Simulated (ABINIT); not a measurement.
Computed results, one entry a study.

## KF (Carobbiite): zero-point renormalisation of the gap

Symmetry: Fm-3m, No. 225, cubic system. The conventional cell has a = 5.158 Å, b = 5.158 Å, c = 5.158 Å, α = 90.00°, β = 90.00°, γ = 90.00°. Nearest to K lie 6 F at 2.58 Å. F has 6 K at 2.58 Å nearest. Farther neighbours and most contacts between anions are not listed.

```xyz
2
Lattice="-2.5791 0.0000 2.5791 0.0000 2.5791 2.5791 -2.5791 2.5791 0.0000" Properties=species:S:1:pos:R:3 pbc="T T T"
K     0.0000    0.0000    0.0000
F    -2.5791    2.5791    2.5791
```

```yaml
method: DFT LDA, scalar-relativistic, plane waves, PseudoDojo norm-conserving pseudopotentials
program: ABINIT 10.8.3
settings_of_one_run: cutoff 34 Ha, 8×8×8 k-mesh, nonlocal form spherical harmonics, fixed occupations, tolvrs 1.00e-10, 4×4×4 q-mesh
notes: The program’s warnings: ASR/=0 not allowed with q/=0 => ASR reset to 0 locally 
. The base run prints -1.8 GPa, mostly the error of a finite basis; the relaxation, with a smoothed and higher cutoff, had brought the cell to rest. An error of this size shows a cutoff that is short for these files. These are harmonic frequencies at zero temperature: anharmonic shifts and linewidths and thermal expansion are left out.
space_group_after_relaxation: Fm-3m
volume_per_atom: 17.2 Å³
highest_optical_zone_centre_mode_no_lo_to_term: 210.9 cm⁻¹
highest_mode_moved_by_the_lo_to_term: 339.6 cm⁻¹
mean_high_frequency_dielectric_constant: 2.10
largest_born_charge_in_size_third_of_the_trace: 1.15 e
mean_static_dielectric_constant: 5.43
q_mesh: 4×4×4
lowest_mode_on_the_q_mesh_acoustic_ones_at_the_zone_centre_apart: 62.6 cm⁻¹
zero_point_energy_per_atom: 33.1 meV
heat_capacity_at_300_k: 23.3 J/(mol atoms K)
vibrational_entropy_at_300_k: 31.4 J/(mol atoms K)
kohn_sham_gap_on_the_mesh: 6.39 eV
zero_point_shift_of_the_gap: -353 meV
shift_of_the_gap_at_300_k: -611 meV
imaginary_modes_on_the_q_mesh: none
```

Electron-phonon coupling alone, on the mass shell and without the expansion of the lattice, changes the 6.39 eV Kohn-Sham gap of KF (Carobbiite) by -353 meV at 0 K and by -611 meV at 300 K, in the last sum; the other sums gave -136, -179 and -233 meV at 0 K, so the value is not converged. At the LDA level the optical modes of KF (Carobbiite) at the zone centre (no LO-TO term) lie at 211 cm⁻¹.

Wall times in the study that this comes from, which may hold more runs than are used here (ABINIT, LDA, KF, 2 atoms), on shared hosts:

| run | k-mesh | cutoff | q-mesh | fine q-mesh | hardware | runs | wall time |
| --- | --- | --- | --- | --- | --- | --- | --- |
| single point | 6×6×6 | 34 Ha | – | – | 4 MPI ranks of AMD EPYC 9R45 (Zen 5) | 1 | 3.9 s |
| relax cell and atoms | 6×6×6 | 42 Ha | – | – | 4 MPI ranks of AMD EPYC 9R45 (Zen 5) | 1 | 18 s |
| single point | 8×8×8 | 34 Ha | – | – | 4 MPI ranks of AMD EPYC 9R45 (Zen 5) | 1 | 5.3 s |
| non-self-consistent bands | 8×8×8 | 34 Ha | – | – | 4 MPI ranks of AMD EPYC 9R45 (Zen 5) | 1 | 4.6 s |
| zone-centre linear response | 8×8×8 | 34 Ha | – | – | 4 MPI ranks of AMD EPYC 9R45 (Zen 5) | 1 | 1.9 min |
| phonons by linear response | 8×8×8 | 34 Ha | 4×4×4 | – | 4 MPI ranks of AMD EPYC 9R45 (Zen 5) | 1 | 21 min |
| phonon dispersion | 8×8×8 | 34 Ha | 4×4×4 | – | 1 thread of AMD EPYC 9R45 (Zen 5) | 1 | 0.8 s |
| phonon density of states | 8×8×8 | 34 Ha | 4×4×4 | – | 1 thread of AMD EPYC 9R45 (Zen 5) | 1 | 1.4 s |
| zone-centre analysis | 8×8×8 | 34 Ha | – | – | 1 thread of AMD EPYC 9R45 (Zen 5) | 1 | 0.61 s |
| non-self-consistent bands | 12×12×12 | 34 Ha | – | – | 4 MPI ranks of AMD EPYC 9R45 (Zen 5) | 1 | 10 s |
| band edges against temperature | 12×12×12 | 34 Ha | 4×4×4 | 4×4×4 | 4 MPI ranks of AMD EPYC 9R45 (Zen 5) | 1 | 2.4 s |
| band edges against temperature | 12×12×12 | 34 Ha | 4×4×4 | 6×6×6 | 4 MPI ranks of AMD EPYC 9R45 (Zen 5) | 1 | 6.8 s |
| band edges against temperature | 12×12×12 | 34 Ha | 4×4×4 | 12×12×12 | 4 MPI ranks of AMD EPYC 9R45 (Zen 5) | 2 | 13 s each |

Each time is that of one step. Some steps read the files of earlier runs, which need not all be listed here.

[Host names and launcher messages were left out of these logs when they were recorded.]

[Logs are printed without paths, hosts, clocks, repeated set-up lines and the standing remarks that a program may print on its own settings, such as how far it seeks lower states.]

[Hosts, paths, dates, database ids (printed as entryN), source tags and the programs' standing remarks are cut or masked in the printed files.]
